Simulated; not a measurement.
## Charge state +1 of Cd_i (6-fold void) in CdS (P6_3mc)

Wanted: the geometry of Cd_i (6-fold void) at charge +1 in CdS (P6_3mc), and the states that it brings. We take a cell of 72 host atoms with 1 Cd put in.

Method: plane-wave PAW DFT, r2SCAN; relaxation and single points of a defect supercell at fixed charge in a uniform background.

## Step 1: Set-up

The cell holds 73 atoms: 37 Cd and 36 S. Cell: a = 12.492 Å, b = 12.492 Å, c = 13.535 Å, α = 90.0°, β = 90.0°, γ = 120.0°. It derives from CdS (space group P6_3mc). Nearest the centre at fractional (0.667, 0.667, 0.094): Cd73 at 0.00 Å, Cd66 at 2.72 Å, S68 at 2.72 Å, S60 at 2.72 Å, Cd58 at 2.72 Å, S36 at 2.72 Å, Cd34 at 2.72 Å, Cd65 at 3.20 Å. The cell carries charge +1.

As a file:

```xyz
73
Lattice="12.4917 0.0000 0.0000 -6.2458 10.8181 0.0000 0.0000 0.0000 13.5350" Properties=species:S:1:pos:R:3 pbc="T T T"
Cd    2.0819    1.2020    3.3845
Cd    0.0000    2.4040    0.0007
S     2.0819    1.2020    5.9344
S     0.0000    2.4040    2.5506
Cd    2.0819    1.2020   10.1520
Cd    0.0000    2.4040    6.7682
S     2.0819    1.2020   12.7019
S     0.0000    2.4040    9.3181
Cd    0.0000    4.8080    3.3845
Cd   -2.0819    6.0101    0.0007
S     0.0000    4.8080    5.9344
S    -2.0819    6.0101    2.5506
Cd    0.0000    4.8080   10.1520
Cd   -2.0819    6.0101    6.7682
S     0.0000    4.8080   12.7019
S    -2.0819    6.0101    9.3181
Cd   -2.0819    8.4141    3.3845
Cd   -4.1639    9.6161    0.0007
S    -2.0819    8.4141    5.9344
S    -4.1639    9.6161    2.5506
Cd   -2.0819    8.4141   10.1520
Cd   -4.1639    9.6161    6.7682
S    -2.0819    8.4141   12.7019
S    -4.1639    9.6161    9.3181
Cd    6.2458    1.2020    3.3845
Cd    4.1639    2.4040    0.0007
S     6.2458    1.2020    5.9344
S     4.1639    2.4040    2.5506
Cd    6.2458    1.2020   10.1520
Cd    4.1639    2.4040    6.7682
S     6.2458    1.2020   12.7019
S     4.1639    2.4040    9.3181
Cd    4.1639    4.8080    3.3845
Cd    2.0819    6.0101    0.0007
S     4.1639    4.8080    5.9344
S     2.0819    6.0101    2.5506
Cd    4.1639    4.8080   10.1520
Cd    2.0819    6.0101    6.7682
S     4.1639    4.8080   12.7019
S     2.0819    6.0101    9.3181
Cd    2.0819    8.4141    3.3845
Cd    0.0000    9.6161    0.0007
S     2.0819    8.4141    5.9344
S     0.0000    9.6161    2.5506
Cd    2.0819    8.4141   10.1520
Cd    0.0000    9.6161    6.7682
S     2.0819    8.4141   12.7019
S     0.0000    9.6161    9.3181
Cd   10.4097    1.2020    3.3845
Cd    8.3278    2.4040    0.0007
S    10.4097    1.2020    5.9344
S     8.3278    2.4040    2.5506
Cd   10.4097    1.2020   10.1520
Cd    8.3278    2.4040    6.7682
S    10.4097    1.2020   12.7019
S     8.3278    2.4040    9.3181
Cd    8.3278    4.8080    3.3845
Cd    6.2458    6.0101    0.0007
S     8.3278    4.8080    5.9344
S     6.2458    6.0101    2.5506
Cd    8.3278    4.8080   10.1520
Cd    6.2458    6.0101    6.7682
S     8.3278    4.8080   12.7019
S     6.2458    6.0101    9.3181
Cd    6.2458    8.4141    3.3845
Cd    4.1639    9.6161    0.0007
S     6.2458    8.4141    5.9344
S     4.1639    9.6161    2.5506
Cd    6.2458    8.4141   10.1520
Cd    4.1639    9.6161    6.7682
S     6.2458    8.4141   12.7019
S     4.1639    9.6161    9.3181
Cd    4.1639    7.2121    1.2757
```

Known beforehand: the electronic dielectric constant, (6.29, 6.29, 6.38), and the static one, (9.82, 9.82, 10.49), computed on the host (DFPT, PBEsol, on the r2SCAN cell), and a cell off the functional's own equilibrium shifts the ionic part.

The cell's shortest repeat is 12.5 Å.

The total moment is held at 1 μB.

## Step 2: Geometry, r2SCAN

Each atom starts 0.05 Å or so off its site in a random direction: a symmetric start keeps its symmetry, and would miss off-centre moves and Jahn–Teller distortions. Forces are taken at one point at (¼, ¼, ¼). The cell holds 1 electron fewer than the neutral one, with a uniform background that keeps it neutral on the whole. The electron count is odd, so at least one spin is unpaired; this run locks the moment at 1 μB.

The input, qp1_M1.relax/input.yaml:

```yaml
crystal:
  lattice:
    - [4.16389211, -3.0e-08, 0.0]
    - [-2.08194603, 3.60603636, 0.0]
    - [0.0, 0.0, 6.76750658]
  atoms:
    - { symbol: Cd, position: [0.66666667, 0.33333333, 0.50010523] }
    - { symbol: Cd, position: [0.33333333, 0.66666667, 0.00010523] }
    - { symbol: S, position: [0.66666667, 0.33333333, 0.87689477] }
    - { symbol: S, position: [0.33333333, 0.66666667, 0.37689477] }
  supercell: [3, 3, 2]
  defects:
    - { interstitial: { symbol: Cd, position: [0.666667, 0.666667, 0.09425] } }
total_charge: 1
basis:
  ecutwfc: 500
  xc_grid: 2
hamiltonian:
  xc: r2scan
  pseudopotentials: { kind: paw, paw: { folder: soft_1 } }
kpoints:
  mp_grid: { grid: [1, 1, 1], shift: [0.25, 0.25, 0.25] }
magnetization:
  spin_polarized: true
  initial_magnetization: 1
  spin_locking: { lock_magnetization: hard }
scf:
  occupations: { method: fixed }
  max_iter: 80
output:
  forces: true
  charged_corrections: { epsilon: [6.29, 6.29, 6.38], static_epsilon: [9.82, 9.82, 10.49] }
relax:
  f_tol: 0.02
  max_steps: 80
  random_displacement: { amplitude: 0.05, seed: 5693 }
checkpoint:
  write: "../qp1_M1.relax.run"
  compress: false
  write_wavefunctions: true
  write_every: 100000
```

The run is started by

```console
> dft run input.yaml --threads 6 --pin off --max-ram 37683MiB --backend cuda --events-out ev --progress --plain --runs-dir out
```

Numbers of over 12 decimals in the logs are rounded to 6 here.

Log:

```text
[... repeated set-up lines and file paths are left out, and long positions are rounded to six places ...]
Warning: This run holds its total moment fixed (magnetization.spin_locking.lock_magnetization: hard) and mixes its density by anderson or broyden (scf.mixing.algorithm, typed or taken by auto). [...]
Engine: dft, x86_64-unknown-linux-gnu
Pseudopotentials: kind: paw
Pseudopotential: Cd, paw, valence charge 20, recommended cutoff 500 eV (meta_gga), soft_1/Cd.paw
Pseudopotential: S, paw, valence charge 6, recommended cutoff 500 eV (meta_gga), soft_1/S.paw
Functional definition: r2SCAN
  parameter k0 = 0.174
  parameter k1 = 0.065
  parameter a1 = 4.9479
  exchange = r2scan_x(k0 = k0, k1 = k1, a1 = a1)
  correlation = r2scan_c
device memory: the entry about to start is reckoned to put 13.8 GiB on a device that reports 72.3 GiB free
GPU FFT provider: cuFFT
GPU libraries: cuBLAS 13.8.2, cuFFT 12.4.0, cuSOLVER 12.3.4
Crystal: 73 atoms, lattice volume = 1829.072 Å³
Basis set: ecut = 500 eV, 46549 PW (Γ), exchange–correlation on 192×192×200 points (8 copies of the dense FFT grid, shifted against one another)
Bands: 574, of which v1, the nominal top of the filled ones, is band 478 counted from 1 (477 counted from 0)
Symmetry: 1 space group operations
k-points: 1
Non-local potential: Cd, projectors of the file, l = 0: 3, l = 1: 2, l = 2: 2, l = 3: 1
Non-local potential: S, projectors of the file, l = 0: 2, l = 1: 2, l = 2: 1
PAW form: soft (Blöchl's): semilocal exchange-correlation on the pseudo side does not see the compensation charge
PAW frozen core: Cd, regenerated for the run's functional (the file was generated under x = pbe(κ = 0.804, μ = 0.219515), c = pbe(β = 0.066725))
PAW frozen core: S, regenerated for the run's functional (the file was generated under x = pbe(κ = 0.804, μ = 0.219515), c = pbe(β = 0.066725))
PAW one-centre angular grid: Cd, 590 points (default); XC on 160 Gauss nodes
PAW one-centre angular grid: S, 302 points (default); XC on 160 Gauss nodes
Initial density: superposition of atomic densities (chi_scale 0.1, normalization cell, long waves kept (reshape's long-wave potential 0.18 eV rms))
Starting moments: Σ|m| = 1 μB on 73 of 73 sites
Initial wavefunctions: pseudopotential atomic-orbital guess
GPU buffer pool allocated for 921600 grid points (all kernels)
GPU transforms: local potential and band sums: pruned to the plane-wave sphere, on 96×96×100
Functional: x = r2scan, c = r2scan; τ floored in thin density (d = 2e-4 eV/Å³)
iter 1 solved again at ethr=1.72e-3 eV; its pass at ethr=3.10e-3 eV (dr2=1.64e1 eV) is discarded
SCF iter   1: F=—  HF=-338598.632334 eV  |F-HF|=—  |Δ(HF+E_count)|=         —  Δρ=1.70e-2 (↑1.64e-2 ↓1.70e-2)  dr2=1.64e1  dr2_τ=1.30e-1  dr2_m=3.20e-2  M=1.000 μB ∫|m|=1.054 μB  β_m=1.20  ethr=1.72e-3  ⟨swp⟩=1.0  Hψ=4580  notcnv=0  defer=178
preconditioner: auto → Resta (q_TF=auto, 2.448 Å⁻¹)  ε∞=4.3  [insulator: Δε(μ)=1.406 eV  Ē_g=12.354 eV  n_scr=454 (ndim 8)  ℏωp=22.3 eV  f_vac=0.080  ε∞_Penn≈4.3]
spin=Collinear: Resta preconditioning applied to the charge; magnetization (m = ρ↑ − ρ↓) channel mixes plain (no charge-response kernel on spin).
SCF iter   2: F=—  HF=-338597.638607 eV  |F-HF|=—  |Δ(HF+E_count)|=   9.94e-1  Δρ=1.11e-2 (↑1.11e-2 ↓1.10e-2)  dr2=7.25e0  dr2_τ=1.27e-1  dr2_m=1.54e-3  M=1.000 μB ∫|m|=1.155 μB  β_m=1.20  ethr=1.72e-3  ⟨swp⟩=2.5  Hψ=1598  notcnv=0  defer=188  κ⁻¹=1.0e0(r=1)
SCF iter   3: F=—  HF=-338597.985182 eV  |F-HF|=—  |Δ(HF+E_count)|=   3.47e-1  Δρ=4.56e-3 (↑4.56e-3 ↓4.56e-3)  dr2=1.24e0  dr2_τ=9.48e-3  dr2_m=3.71e-3  M=1.000 μB ∫|m|=1.180 μB  β_m=1.20  ethr=7.59e-4  ⟨swp⟩=3.0  Hψ=1719  notcnv=0  defer=189  κ⁻¹=6.2e-2(r=2)
SCF iter   4: F=—  HF=-338598.158484 eV  |F-HF|=—  |Δ(HF+E_count)|=   1.73e-1  Δρ=2.32e-3 (↑2.31e-3 ↓2.32e-3)  dr2=3.13e-1  dr2_τ=2.03e-3  dr2_m=1.41e-3  M=1.000 μB ∫|m|=1.154 μB  β_m=1.20  ethr=1.30e-4  ⟨swp⟩=2.0  Hψ=1203  notcnv=0  defer=189  κ⁻¹=2.2e-2(r=3)
SCF iter   5: F=—  HF=-338598.214224 eV  |F-HF|=—  |Δ(HF+E_count)|=   5.57e-2  Δρ=7.91e-4 (↑7.58e-4 ↓7.91e-4)  dr2=3.92e-2  dr2_τ=3.18e-4  dr2_m=6.85e-4  M=1.000 μB ∫|m|=1.141 μB  β_m=1.20  ethr=3.28e-5  ⟨swp⟩=2.0  Hψ=1593  notcnv=0  defer=189  κ⁻¹=3.1e-3(r=4)
SCF iter   6: F=—  HF=-338598.232064 eV  |F-HF|=—  |Δ(HF+E_count)|=   1.78e-2  Δρ=4.96e-4 (↑4.94e-4 ↓4.96e-4)  dr2=1.45e-2  dr2_τ=1.37e-4  dr2_m=1.45e-4  M=1.000 μB ∫|m|=1.146 μB  β_m=1.20  ethr=4.10e-6  ⟨swp⟩=2.0  Hψ=1409  notcnv=0  defer=189  κ⁻¹=9.2e-4(r=5)
SCF iter   7: F=—  HF=-338598.246396 eV  |F-HF|=—  |Δ(HF+E_count)|=   1.43e-2  Δρ=2.12e-4 (↑2.03e-4 ↓2.12e-4)  dr2=2.19e-3  dr2_τ=3.71e-5  dr2_m=1.51e-5  M=1.000 μB ∫|m|=1.151 μB  β_m=1.20  ethr=1.52e-6  ⟨swp⟩=2.0  Hψ=1409  notcnv=0  defer=189  κ⁻¹=6.3e-5(r=6)
SCF iter   8: F=—  HF=-338598.243135 eV  |F-HF|=—  |Δ(HF+E_count)|=   3.26e-3  Δρ=1.03e-4 (↑1.03e-4 ↓9.35e-5)  dr2=7.00e-4  dr2_τ=5.71e-6  dr2_m=2.78e-6  M=1.000 μB ∫|m|=1.146 μB  β_m=1.20  ethr=2.29e-7  ⟨swp⟩=2.0  Hψ=1698  notcnv=0  defer=181  κ⁻¹=2.6e-5(r=7)
SCF iter   9: F=—  HF=-338598.243473 eV  |F-HF|=—  |Δ(HF+E_count)|=   3.39e-4  Δρ=3.45e-5 (↑3.45e-5 ↓3.21e-5)  dr2=7.26e-5  dr2_τ=1.17e-6  dr2_m=1.63e-6  M=1.000 μB ∫|m|=1.146 μB  β_m=1.20  ethr=7.33e-8  ⟨swp⟩=2.0  Hψ=1494  notcnv=0  defer=189  κ⁻¹=8.2e-6(r=8)
SCF iter  10: F=—  HF=-338598.243518 eV  |F-HF|=—  |Δ(HF+E_count)|=   4.49e-5  Δρ=2.32e-5 (↑2.32e-5 ↓2.28e-5)  dr2=1.95e-5  dr2_τ=6.01e-7  dr2_m=6.43e-8  M=1.000 μB ∫|m|=1.147 μB  β_m=1.20  ethr=7.60e-9  ⟨swp⟩=2.0  Hψ=1626  notcnv=0  defer=189  κ⁻¹=1.7e-6(r=8)
SCF iter  11: F=-338598.243542 eV  HF=-338598.243535 eV  |F-HF|=7.10e-6  |Δ(HF+E_count)|=   1.71e-5  Δρ=1.31e-5 (↑1.25e-5 ↓1.31e-5)  dr2=5.29e-6  dr2_τ=1.76e-7  dr2_m=7.46e-8  M=1.000 μB ∫|m|=1.147 μB  ethr=1.05e-9  ⟨swp⟩=4.0  Hψ=2920  notcnv=0
SCF 1 converged in 11 iterations: F = -338598.243542 eV  dr2 = 5.29e-6
  greatest PAW one-centre occupation: 1.002 electrons in one spin orbital (limit 2), on the Cd atom at site 72 (counted from 0), in its partial waves of l = 0
relax step   1: F+E_penalty+E_count = -338598.24354224 eV  Δ(F+E_penalty+E_count) = +0.000e0 eV  max|allowed force component| = 1.068e0 eV/Å  Δτ_max = 0.0000 Å  (11 SCF iters, dr2 threshold 1.00e-5 eV, accepted)
[... the SCF cycles and remarks between the steps are left out from here to the last step ...]
relax step   2: F+E_penalty+E_count = -338599.20754103 eV  Δ(F+E_penalty+E_count) = -9.640e-1 eV  max|allowed force component| = 2.218e-1 eV/Å  Δτ_max = 0.1993 Å  (9 SCF iters, dr2 threshold 7.13e-5 eV, accepted)
[...]
SCF iter   4: F=—  HF=-338599.269496 eV  |F-HF|=—  |Δ(HF+E_count)|=   1.18e-3  Δρ=2.94e-5 (↑2.83e-5 ↓2.94e-5)  dr2=4.74e-5  dr2_τ=7.15e-7  dr2_m=6.37e-7  M=1.000 μB ∫|m|=1.147 μB  β_m=1.20  ethr=2.87e-8  ⟨swp⟩=2.5  Hψ=1918  notcnv=0  defer=185  κ⁻¹=2.6e-4(r=3)
SCF iter   5: F=—  HF=-338599.296760 eV  |F-HF|=—  |Δ(HF+E_count)|=   2.73e-2  Δρ=1.29e-5 (↑1.29e-5 ↓1.25e-5)  dr2=1.67e-5  dr2_τ=1.01e-7  dr2_m=1.86e-7  M=1.000 μB ∫|m|=1.147 μB  β_m=1.20  ethr=4.96e-9  ⟨swp⟩=2.5  Hψ=1918  notcnv=0  defer=185  κ⁻¹=1.4e-4(r=4)
SCF iter   6: F=—  HF=-338599.296762 eV  |F-HF|=—  |Δ(HF+E_count)|=   1.96e-6  Δρ=5.28e-6 (↑5.28e-6 ↓5.20e-6)  dr2=2.79e-6  dr2_τ=2.48e-8  dr2_m=8.45e-8  M=1.000 μB ∫|m|=1.147 μB  β_m=1.20  ethr=1.74e-9  ⟨swp⟩=2.0  Hψ=1915  notcnv=0  defer=185  κ⁻¹=6.9e-5(r=5)
SCF iter   7: F=—  HF=-338599.296763 eV  |F-HF|=—  |Δ(HF+E_count)|=   7.17e-7  Δρ=4.33e-6 (↑4.33e-6 ↓4.31e-6)  dr2=7.00e-7  dr2_τ=1.28e-8  dr2_m=2.57e-9  M=1.000 μB ∫|m|=1.147 μB  β_m=1.20  ethr=2.92e-10  ⟨swp⟩=2.5  Hψ=1877  notcnv=0  defer=185  κ⁻¹=7.2e-6(r=6)
SCF iter   8: F=—  HF=-338599.296763 eV  |F-HF|=—  |Δ(HF+E_count)|=   3.23e-7  Δρ=2.45e-6 (↑2.44e-6 ↓2.45e-6)  dr2=2.21e-7  dr2_τ=3.93e-9  dr2_m=1.50e-9  M=1.000 μB ∫|m|=1.147 μB  β_m=1.20  ethr=7.33e-11  ⟨swp⟩=2.0  Hψ=1914  notcnv=0  defer=185  κ⁻¹=2.7e-6(r=7)
SCF iter   9: F=-338599.296764 eV  HF=-338599.296764 eV  |F-HF|=8.96e-9  |Δ(HF+E_count)|=   1.55e-7  Δρ=5.76e-7 (↑5.76e-7 ↓5.48e-7)  dr2=3.29e-8  dr2_τ=1.74e-10  dr2_m=3.99e-10  M=1.000 μB ∫|m|=1.147 μB  ethr=1.05e-11  ⟨swp⟩=3.5  Hψ=3277  notcnv=0
SCF 5 converged in 9 iterations: F = -338599.296764 eV  dr2 = 3.29e-8
relax step   5: F+E_penalty+E_count = -338599.29676362 eV  Δ(F+E_penalty+E_count) = -8.290e-4 eV  max|allowed force component| = 9.725e-3 eV/Å  Δτ_max = 0.0150 Å  (9 SCF iters, accepted)
NSCF: frozen V_eff on 1 k-points
the band table was solved once a step of the walk had ended and its energy, with any forces and stress, was formed, with the checks that follow a solve (5577 applications of the Hamiltonian). They found nothing against the state; [...]
iter 1 solved again at ethr=3.47e-12 eV; its pass at ethr=3.10e-3 eV (dr2=3.31e-8 eV) is discarded
SCF iter   1: F=—  HF=-338599.296763 eV  |F-HF|=—  |Δ(HF+E_count)|=         —  Δρ=5.76e-7 (↑5.76e-7 ↓5.48e-7)  dr2=3.30e-8  dr2_τ=1.74e-10  dr2_m=3.99e-10  M=1.000 μB ∫|m|=1.147 μB  β_m=1.20  ethr=3.47e-12  ⟨swp⟩=2.0  Hψ=4147  notcnv=0
SCF iter   2: F=-338599.296764 eV  HF=-338599.296764 eV  |F-HF|=7.68e-9  |Δ(HF+E_count)|=   6.46e-9  Δρ=4.20e-7 (↑4.20e-7 ↓4.14e-7)  dr2=1.97e-8  dr2_τ=7.93e-11  dr2_m=2.07e-11  M=1.000 μB ∫|m|=1.147 μB  ethr=3.45e-12  ⟨swp⟩=3.0  Hψ=2406  notcnv=0
SCF 6 converged in 2 iterations: F = -338599.296764 eV  dr2 = 1.97e-8
NSCF: frozen V_eff on 1 k-points
the band table was solved once a step of the walk had ended and its energy, with any forces and stress, was formed, with the checks that follow a solve (4024 applications of the Hamiltonian). They found nothing against the state; [...]
SCF converged after 2 iterations
Stability not checked: this state was not tested for a lower state beside it, because the mixer in use, unlike msr1, does not test its closes by its own steps (another_mixer; see scf.mixing.algorithm and scf.lower_state_search)
Magnetization: 1.0000 μB (478.0000 up, 477.0000 down)
Absolute magnetization: 1.1616 μB (∫|ρ↑−ρ↓|, with the PAW one-centre terms)
Spin contamination: 0.0025 ħ² per cell (⟨S²⟩ above its minimum at these occupations)
Per-site moments (μB) at R_I (Å): [(5.177280014703411e-5, 1.046886), (4.921420372117454e-5, 1.042500), (0.000662034, 1.045861), [... 70 left out ...]
Free energy (F): -338599.296764 eV
Harris-Foulkes:  -338599.296764 eV  (|F-HF|=7.68e-9)
Internal energy: -338599.296764 eV  (E = F + TS)
E sigma→0 (E₀):  -338599.296764 eV
Fermi energy:    8.251576 (↑ 8.251576, ↓ 6.320915) eV
--- Per-component energies (eV) ---
  E_band       = -19828.751223
  E_kinetic    = 20078.982512
  E_local      = -150739.123213  (includes V_loc(G=0)·N_el)
  E_nonlocal   = 5730.568457
  E_hartree    = 68703.095668
  E_xc         = -8508.147345
  E_vxc        = -11202.921747  (∫ρ·V_xc dr)
  E_paw        = -174722.247300  (= ΣΔE_a)
  E_vpaw       = -21802.941235  (= ΣTr[D̂ρ^β])
  E_aug_tail   = 0.000383  (compensation charges beyond the density's cutoff)
  E_vtau       = 700.491841  (kinetic-family band-sum trace: ∫τ·v_τ [+ j·A + Jᵃ·Aᵃ] dr)
  E_ewald      = -99117.578028
  E_core_change = -24.847897  (= ΣΔE_core)
  E_smearing   = -0.000000  (= −TS)
  E_closure    = 0.000000  (closes the sum)
  E_deformation_potential = 12.699246  (in the stress; not in F)
  Σ components = -338599.296764   (vs F -338599.296764, Δ=0.00e0)
--- Forces (eV/Å), atoms counted from 1 ---
  atom   1  Cd    -0.00045895     0.00152282     0.00131005
  atom   2  Cd     0.00046295    -0.00076522    -0.00505313
  [... 31 atoms left out ...]
  atom  34  Cd    -0.00255238    -0.00090972    -0.00422156
  [... 1 atom left out ...]
  atom  36  S     -0.00092541    -0.00231805    -0.00077952
  [... 4 atoms left out ...]
  atom  41  Cd     0.00092833     0.00631016     0.00430412
  [... 16 atoms left out ...]
  atom  58  Cd     0.00321557     0.00118933    -0.00337597
  [... 1 atom left out ...]
  atom  60  S     -0.00159049    -0.00315139    -0.00251254
  [... 4 atoms left out ...]
  atom  65  Cd    -0.00065985     0.00819917     0.00302918
  atom  66  Cd     0.00047347     0.00120680    -0.00277002
  [... 1 atom left out ...]
  atom  68  S     -0.00033112    -0.00970371    -0.00364183
  [... 2 atoms left out ...]
  atom  71  S     -0.00195986    -0.00197617     0.00546811
  [... 1 atom left out ...]
  atom  73  Cd     0.00261880    -0.00253068    -0.00219266
  max |Σ_I F_I| component: 1.35e-2 eV/Å
--- Charged-cell corrections in eV (Makov–Payne, q = +1.000 e, ε = [9.820, 9.820, 10.490]) ---
  F (periodic)     = -338599.296764  (uncorrected; the corrections below are reported, never added to it)
  E_corr1          = +0.166944  (monopole, q²α_M/2ε̄L, of the cell on which ε is isotropic)
  F Makov-Payne    = -338599.129819  (F + E_corr1; no measured alignment; for a localised charge, not one spread in a band: unchecked)
  no potential alignment in this run, which stands beside a crystal: run the host's input off dft write-host-input, and read the two finished runs by dft place-levels (neither reads a slab, a wire or a sheet, whose cell leaves a vacuum)
--- Band table (eV) ---
  k-point 0 ↑: bands = ["-97.9740", "-97.7474", "-97.7456", "-97.7403", [... 566 left out ...] "14.0048", "14.0218", "14.0619", "14.1094"]
  k-point 0 ↓: bands = ["-97.9546", "-97.7423", "-97.7405", "-97.7348", [... 566 left out ...] "14.0130", "14.0306", "14.0736", "14.1201"]
--- Relaxed structure (5 steps of the walk, 5 accepted, 0 SCFs on fresh bases) ---
  F+E_penalty+E_count = -338599.29676362 eV   max|allowed force component| = 9.725e-3 eV/Å
  atoms:
    - { symbol: Cd, position: [0.223221, 0.110220, 0.250441] }
    - { symbol: Cd, position: [0.112313, 0.221542, 0.000362] }
    [... 31 atoms left out ...]
    - { symbol: Cd, position: [0.433564, 0.550746, -0.009722] }
    [... 1 atom left out ...]
    - { symbol: S, position: [0.442722, 0.554846, 0.190528] }
    [... 4 atoms left out ...]
    - { symbol: Cd, position: [0.551260, 0.782213, 0.257186] }
    [... 16 atoms left out ...]
    - { symbol: Cd, position: [0.782678, 0.550385, -0.010525] }
    [... 1 atom left out ...]
    - { symbol: S, position: [0.778779, 0.554484, 0.189807] }
    [... 4 atoms left out ...]
    - { symbol: Cd, position: [0.897889, 0.781331, 0.256875] }
    - { symbol: Cd, position: [0.782986, 0.900537, -0.009805] }
    [... 1 atom left out ...]
    - { symbol: S, position: [0.778892, 0.891092, 0.190658] }
    [... 2 atoms left out ...]
    - { symbol: S, position: [0.890736, 0.779128, 0.936100] }
    [... 1 atom left out ...]
    - { symbol: Cd, position: [0.666870, 0.667288, 0.100699] }
```

Wall time 24 s (1 × NVIDIA H100 80GB HBM3 with 6 threads of AMD EPYC 7R13 (Zen 3), shared host); peak memory 4.8 GiB; 46 s of CPU time.

Relaxation path:

| step | energy less that of the first step (eV) | largest force component (eV/Å) |
| --- | --- | --- |
| 1 | 0.0000 | 1.0678 |
| 2 | -0.9640 | 0.2218 |
| 3 | -1.0478 | 0.0656 |
| 4 | -1.0524 | 0.0344 |
| 5 | -1.0532 | 0.0097 |

The atoms that moved most (Å, from the sites as typed, ahead of the random displacement, the mean shift of all atoms taken out):

| atom | dx | dy | dz | length |
| --- | --- | --- | --- | --- |
| Cd66 | -0.009 | 0.125 | -0.129 | 0.180 |
| Cd58 | 0.093 | -0.057 | -0.139 | 0.177 |
| Cd34 | -0.107 | -0.053 | -0.128 | 0.175 |
| Cd33 | 0.008 | -0.099 | 0.096 | 0.138 |
| Cd41 | -0.082 | 0.047 | 0.101 | 0.138 |
| Cd65 | 0.089 | 0.037 | 0.096 | 0.137 |
| Cd73 | -0.002 | 0.005 | 0.091 | 0.092 |
| S55 | -0.001 | 0.076 | -0.034 | 0.083 |

The largest force component ends at 0.0097 eV/Å, within the tolerance of 0.02 eV/Å. The energy fell by 1.05 eV, counted from the randomly displaced start.

Neighbours of Cd73 at the end:

| atom | distance (Å) |
| --- | --- |
| S68 | 2.710 |
| S36 | 2.713 |
| S60 | 2.714 |
| Cd34 | 2.933 |
| Cd58 | 2.933 |
| Cd66 | 2.933 |
| Cd41 | 3.272 |
| Cd65 | 3.273 |
| Cd33 | 3.280 |
| S47 | 3.290 |
| S71 | 3.291 |
| S39 | 3.300 |

(Continued in part 2 of 2.)

[Logs are printed without paths, hosts, clocks, repeated set-up lines and the standing remarks that a program may print on its own settings, such as how far it seeks lower states.]

[Hosts, paths, dates, database ids (printed as entryN), source tags and the programs' standing remarks are cut or masked in the printed files.]

[A defect's name tells the site on which it was built; relaxed atoms can leave that site.]

[For some hosts the program warned that the k-mesh of the response run may be too coarse for force constants and the static dielectric constant; such warnings are not shown here.]
